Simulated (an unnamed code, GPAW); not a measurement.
# VSeS (model structure): what the settings do to the optical spectrum

How far do the settings move the optical read-outs of VSeS (model structure)? The structure is a model built here, which may or may not match a known phase. The cell is first relaxed with the unnamed code.

Method: DFT, revPBE, plane-wave PAW (GPAW data sets), scalar-relativistic, RPA, optical limit, in GPAW 26.7.0.

Most raw output is cut from this account.

### Step 1. The starting structure

The cell holds 3 atoms: 1 Se, 1 V and 1 S. Cell: a = 3.240 Å, b = 3.240 Å, c = 29.723 Å, α = 90.0°, β = 90.0°, γ = 120.0°. The Se of the upper face replaced by S in a single layer of VSe2. Vacuum lies along c. The height across the vacuum is the one that the program set for its solve, not the one typed.

### Step 2. Relaxation

The structure was built or cut out here, so it is relaxed before any spectrum is computed.

This step: DFT, revPBE, plane-wave PAW, default files, scalar-relativistic, relaxation (unnamed code).

Input file input.yaml:

```yaml
crystal:
  lattice:
    - [3.2397519065, -2.9e-09, 0.0]
    - [-1.6198759508, 2.8057074545, 0.0]
    - [0.0, 0.0, 19.067]
  atoms:
    - { symbol: Se, position: [0.6666666667, 0.3333333333, 0.42233584] }
    - { symbol: V, position: [0.3333333333, 0.6666666667, 0.5], spin: 2.0 }
    - { symbol: S, position: [0.0, 0.0, 0.57766416] }
  periodic: [true, true, false]
magnetization:
  spin_polarized: true
kpoints:
  mp_grid: { grid: [8, 8, 1] }
scf:
  occupations: { method: fermi_dirac, width: 0.05 }
hamiltonian:
  xc: revpbe
output:
  forces: true
  stress: true
  write_density: true
  write_potential: true
  elf: true
  volumetric_format: npy
relax:
  f_tol: 0.02
  max_steps: 50
  cell: {}
```

The run is started by

```
$ dft run input.yaml --threads 1 --pin off --max-ram 4096MiB --backend cpu --events-out ev --progress --plain --runs-dir out
```

Elapsed: 96 s, on 1 thread of Arm Neoverse V1, shared host; peak memory 0.54 GiB.

With the open boundary the program solves in a cell lengthened to 29.7 Å along the normal; volumes below are of that cell.

Relaxation path:

```tsv
step	energy less that of the first step (eV)	largest force component (eV/Å)	volume (Å³)
1	0.0000	2.4067	270.18
2	-0.1965	0.4728	274.32
3	-0.2109	0.1046	280.73
4	-0.2117	0.0250	281.29
5	-0.2117	0.0052	281.78
6*	-0.2122	0.0052	281.78
```

Relaxation steps marked * repeat the geometry before them on a plane-wave basis chosen anew for their cell, so energy and pressure can jump there.

Forces are held to the 6 operations that the run works with; a distortion that breaks them can't arise in this run.

```tsv
cell as run	before	after	change
a (Å)	3.240	3.309	+2.1 %
b (Å)	3.240	3.309	+2.1 %
```

The atoms that moved most (Å, along periodic axes as changes of fractional coordinates times the final cell, across vacuum about the mean position):

```tsv
atom	dx	dy	dz	length
V2	0.000	0.000	0.084	0.084
Se1	0.000	0.000	-0.077	0.077
S3	0.000	0.000	-0.008	0.008
```

The relaxed structure:

```
Se V S
1.0
     3.30856    0.00000    0.00000
    -1.65428    2.86530    0.00000
     0.00000    0.00000   29.72329
Se V S
1 1 1
Direct
  0.66667 0.33333 0.26834
  0.33333 0.66667 0.32358
  0.00000 0.00000 0.37031
```

The relaxation ends with a largest force component of 0.0052 eV/Å.

### Step 3. Ground state

First the ground state: is it a metal or has it a gap?

This step: DFT, revPBE, plane-wave PAW (GPAW data sets), scalar-relativistic, ground state (GPAW 26.7.0).

The cell differs from the one that the last finished run ended in (c 29.723 → 19.067 Å).

Input file gs.py:

```python
from ase import Atoms
from ase.dft.bandgap import bandgap
from gpaw import GPAW, PW, FermiDirac

atoms = Atoms(['Se', 'V', 'S'],
              cell=[[3.308561980416, -0.000000002893, 0.000000000000],
                    [-1.654280987702, 2.865298726483, 0.000000000000],
                    [0.000000000000, 0.000000000000, 19.067000000000]],
              scaled_positions=[[0.666666666667, 0.333333333333, 0.420520631300],
                                [0.333333333333, 0.666666666667, 0.506637298100],
                                [1.000000000000, 0.000000000000, 0.579479368700]],
              pbc=[True, True, False])
atoms.set_initial_magnetic_moments([0.0, 2.0, 0.0])
atoms.calc = GPAW(mode=PW(500), xc='revPBE', kpts={'size': (8, 8, 1), 'gamma': True},
                  occupations=FermiDirac(0.05), maxiter=150, txt='gs.txt')
print('energy (eV)', atoms.get_potential_energy())
print('Fermi level (eV)', atoms.calc.get_fermi_level())
print('valence electrons', atoms.calc.get_number_of_electrons())
print('gap (eV)', bandgap(atoms.calc, output=None)[0])
print('direct gap (eV)', bandgap(atoms.calc, direct=True, output=None)[0])
print('moments', atoms.get_magnetic_moments().round(3).tolist())
atoms.calc.write('gs.gpw')
```

The run is started by

```
$ OMP_NUM_THREADS=1 python gs.py
```

Numbers from this step:

```
energy       : -17.50 eV
Fermi energy : -1.368 eV
electrons    : 25
site moments : -0.057, 0.769, -0.027 μB
```

There are states at the Fermi level within the smearing, so the occupations stay smeared and the carriers get a Drude term.

### Step 4. Bands for the response

The response needs many more empty bands than the density does.

This step: DFT, revPBE, plane-wave PAW (GPAW data sets), scalar-relativistic, bands at fixed density (GPAW 26.7.0).

Input file nscf.py:

```python
from ase.dft.bandgap import bandgap
from gpaw import GPAW, FermiDirac

calc = GPAW('gs.gpw').fixed_density(kpts={'size': (30, 30, 1), 'gamma': True}, nbands=53, convergence={'bands': 47},
                                    occupations=FermiDirac(0.05), txt='nscf.txt')
print('gap (eV)', bandgap(calc, output=None)[0])
print('direct gap (eV)', bandgap(calc, direct=True, output=None)[0])
print('top band over the Fermi level (eV)', min(calc.get_eigenvalues(kpt=k)[46] for k in range(len(calc.get_ibz_k_points()))) - calc.get_fermi_level())
calc.write('full.gpw', mode='all')
```

The run is started by

```
$ OMP_NUM_THREADS=1 python nscf.py
```

### Step 5. Dielectric function, RPA

Local fields let the induced charge screen the field inside the cell, which as a rule lowers ε, most along directions where the density is uneven.

This step: DFT, revPBE, plane-wave PAW (GPAW data sets), scalar-relativistic, RPA, optical limit (GPAW 26.7.0).

Input file df.py:

```python
from gpaw.response.df import DielectricFunction

df = DielectricFunction('full.gpw', frequencies={'type': 'nonlinear', 'domega0': 0.03, 'omega2': 8},
                        ecut=50,
                        eta=0.05,
                        nbands=47,
                        truncation='2D',
                        rate=0.03,
                        txt='df.txt')
for direction in ['x', 'z']:
    df.get_polarizability(xc='RPA', direction=direction, filename=f'df_{direction}.csv')
```

The run is started by

```
$ OMP_NUM_THREADS=1 python df.py
```

The absorbance of the free sheet, E ∥ x has structure finer than the step of the table below, so its rows give means over 0.5 eV, whole bins alone (the curve runs from 0.305 to 17.5 eV). Peaks (eV: height): 1.18: 11.4, 2.74: 7.41, 3.85: 12.8, 9.35: 11.1, 10.45: 12.4, 13.00: 7.52.

Sum at mesh points, not converged in k. The absorbance of the free sheet, E ∥ x by photon energy; means over each step:

```tsv
photon energy (eV)	absorbance of the free sheet, E ∥ x (%)
1.0	9.30
1.5	6.29
2.0	5.28
2.5	6.56
3.0	7.07
3.5	9.15
4.0	11.9
4.5	10.6
5.0	10.4
5.5	7.32
6.0	4.82
6.5	4.49
7.0	3.90
7.5	5.37
8.0	6.13
8.5	7.83
9.0	9.48
9.5	10.7
10.0	10.1
10.5	11.4
11.0	9.62
11.5	7.39
12.0	6.82
12.5	6.17
13.0	7.37
13.5	6.52
14.0	6.19
14.5	5.79
15.0	5.02
15.5	5.09
16.0	4.53
16.5	4.82
17.0	4.73
```

### Step 6. Local-field cutoff, 100 eV

The size of the dielectric matrix is changed.

Input file df.py:

```python
from gpaw.response.df import DielectricFunction

df = DielectricFunction('full.gpw', frequencies={'type': 'nonlinear', 'domega0': 0.03, 'omega2': 8},
                        ecut=100,
                        eta=0.05,
                        nbands=47,
                        truncation='2D',
                        rate=0.03,
                        txt='df.txt')
for direction in ['z']:
    df.get_polarizability(xc='RPA', direction=direction, filename=f'df_{direction}.csv')
```

The run is started by

```
$ OMP_NUM_THREADS=1 python df.py
```

The runs together. The Im polarisability per area by photon energy; read off at these points:

```tsv
photon energy (eV)	base run (Å)	local-field cutoff, 100 eV (Å)
0.50	0.00157	0.00158
1.00	0.00458	0.00459
1.50	0.00308	0.00305
2.00	0.00288	0.00276
2.50	0.00534	0.00523
3.00	0.00968	0.00957
3.50	0.00626	0.00636
4.00	0.00745	0.00757
4.50	0.00717	0.00729
5.00	0.0118	0.0120
5.50	0.0164	0.0168
6.00	0.0204	0.0205
6.50	0.0936	0.0926
7.00	0.0604	0.0600
7.50	0.106	0.104
8.00	0.102	0.0991
8.50	0.0921	0.0934
9.00	0.0739	0.0751
9.50	0.0553	0.0548
10.00	0.0716	0.0692
10.50	0.114	0.114
11.00	0.115	0.116
11.50	0.133	0.132
12.00	0.149	0.146
12.34	0.210	0.208
12.50	0.202	0.202
13.00	0.193	0.193
13.50	0.180	0.190
14.00	0.160	0.165
14.50	0.150	0.152
15.00	0.175	0.175
15.50	0.224	0.224
16.00	0.250	0.249
16.50	0.272	0.276
17.00	0.359	0.362
17.07	0.371	0.375
```

The most distinct maxima of the Im polarisability per area (base run) lie at 7.55, 12.34 and 17.07 eV, the highest at 17.1 eV. 

### Step 7. Carrier damping, 0.4 eV

The carriers' scattering rate is a typed number in the Drude term.

Input file df.py:

```python
from gpaw.response.df import DielectricFunction

df = DielectricFunction('full.gpw', frequencies={'type': 'nonlinear', 'domega0': 0.03, 'omega2': 8},
                        ecut=50,
                        eta=0.05,
                        nbands=47,
                        truncation='2D',
                        rate=0.4,
                        txt='df.txt')
for direction in ['x']:
    df.get_polarizability(xc='RPA', direction=direction, filename=f'df_{direction}.csv')
```

The run is started by

```
$ OMP_NUM_THREADS=1 python df.py
```

The runs together. The absorbance of the free sheet by photon energy; read off at these points:

```tsv
photon energy (eV)	base run (%)	carrier damping, 0.4 eV (%)
0.50	3.74	-
1.00	9.62	-
1.18	11.4	-
1.50	5.92	6.53
2.00	5.03	5.41
2.50	6.77	7.01
3.00	7.01	7.18
3.50	8.49	8.61
3.85	12.8	12.9
4.00	12.4	12.4
4.50	10.7	10.8
4.89	11.4	11.5
5.00	10.3	10.4
5.50	7.54	7.59
6.00	4.66	4.71
6.50	4.63	4.67
7.00	3.70	3.73
7.50	5.44	5.46
8.00	5.91	5.94
8.50	7.31	7.33
9.00	9.34	9.36
9.35	11.1	11.1
9.50	11.0	11.1
10.00	10.1	10.1
10.50	12.2	12.2
11.00	10.1	10.1
11.50	6.96	6.97
12.00	6.96	6.97
12.50	6.10	6.11
13.00	7.52	7.53
13.50	6.64	6.65
14.00	6.27	6.28
14.50	5.93	5.94
15.00	5.08	5.09
15.50	5.33	5.34
16.00	4.46	4.47
16.50	4.86	4.86
17.00	4.67	4.67
```

The most distinct maxima of the absorbance of the free sheet (base run) lie at 1.18, 3.85, 9.35, 10.45 and 13.00 eV, the highest at 3.85 eV.

### Step 8. One more variant

In this try the input is made faulty on purpose, to show what that does.

Input file df.py:

```python
from gpaw.response.df import DielectricFunction

df = DielectricFunction('full.gpw', frequencies={'type': 'nonlinear', 'domega0': 0.03, 'omega2': 8},
                        ecut=50,
                        eta=0.05,
                        nbands=47,
                        rate=0.03,
                        txt='df.txt')
for direction in ['z']:
    df.get_dielectric_function(xc='RPA', direction=direction, filename=f'df_{direction}.csv')
```

The run is started by

```
$ OMP_NUM_THREADS=1 python df.py
```

The run finished. A setting was moved off its sound value on purpose, so it serves as a test and not as the result.

The fault put into the input: no Coulomb truncation for a sheet.

The cure is to go back to the base run's input.

### Step 9. Broadening, 0.5 eV

The broadening is typed; it stands in for lifetimes and for the finite mesh, and it sets peak heights.

Input file df.py:

```python
from gpaw.response.df import DielectricFunction

df = DielectricFunction('full.gpw', frequencies={'type': 'nonlinear', 'domega0': 0.03, 'omega2': 8},
                        ecut=50,
                        eta=0.5,
                        nbands=47,
                        truncation='2D',
                        rate=0.03,
                        txt='df.txt')
for direction in ['x']:
    df.get_polarizability(xc='RPA', direction=direction, filename=f'df_{direction}.csv')
```

The run is started by

```
$ OMP_NUM_THREADS=1 python df.py
```

Read-outs, printed or worked out from the files:

* strongest absorbance peak: 10.38 eV
* peak absorbance: 9.823 %

The absorbance of the free sheet has structure finer than the step of the table below, so its rows give means over 0.5 eV, whole bins alone (the curve runs from 0.305 to 17.5 eV). Peaks (eV: height): base run 1.18: 11.4, 2.74: 7.41, 3.85: 12.8, 9.35: 11.1, 10.45: 12.4, 13.00: 7.52; broadening, 0.5 eV 4.20: 9.66, 10.38: 9.82.

The runs together. Table of absorbance of the free sheet by photon energy; means over each step:

```tsv
photon energy (eV)	base run (%)	broadening, 0.5 eV (%)
1.0	9.30	4.89
1.5	6.29	5.83
2.0	5.28	5.75
2.5	6.56	6.27
3.0	7.07	7.09
3.5	9.15	8.40
4.0	11.9	9.53
4.5	10.6	9.55
5.0	10.4	8.98
5.5	7.32	7.64
6.0	4.82	6.29
6.5	4.49	5.55
7.0	3.90	5.36
7.5	5.37	5.86
8.0	6.13	6.63
8.5	7.83	7.64
9.0	9.48	8.71
9.5	10.7	9.39
10.0	10.1	9.65
10.5	11.4	9.74
11.0	9.62	9.01
11.5	7.39	7.94
12.0	6.82	7.22
12.5	6.17	6.88
13.0	7.37	6.87
13.5	6.52	6.59
14.0	6.19	6.24
14.5	5.79	5.86
15.0	5.02	5.47
15.5	5.09	5.21
16.0	4.53	5.00
16.5	4.82	4.93
17.0	4.73	4.90
```

### Step 10. What came out

**Reading.** The carriers' damping of 0.03 eV is typed, not computed; it shapes the response at the lowest energies. The magnetic state comes from one start and need not be the lowest. The curves end at 17 eV, about where the summed bands run out. GPAW gives the polarisability directly, with the Coulomb interaction cut off across the sheet. In this version of GPAW the matrix elements of the optical limit are incomplete, which can lower ε − 1 by up to a tenth where first-row anions or d states rule, and shift it by more in d metals. GPAW's carrier term has the form −ωp²/(ω + i·rate)², which damps like twice the rate and fails at low energy, so the curves leave the lowest energies out. In the base run the sum runs over mesh points 0.07 Å⁻¹ apart with no interpolation, so peaks are partly noise of the mesh, and the Drude plasma energy, a sum over the Fermi surface, isn't converged.

[Machine, clock and banner lines and Python warnings are left out of the logs.]

[Logs are printed without paths, hosts, clocks, repeated set-up lines and the standing remarks that a program may print on its own settings, such as how far it seeks lower states.]

[Hosts, paths, dates, database ids (printed as entryN), source tags and the programs' standing remarks are cut or masked in the printed files.]
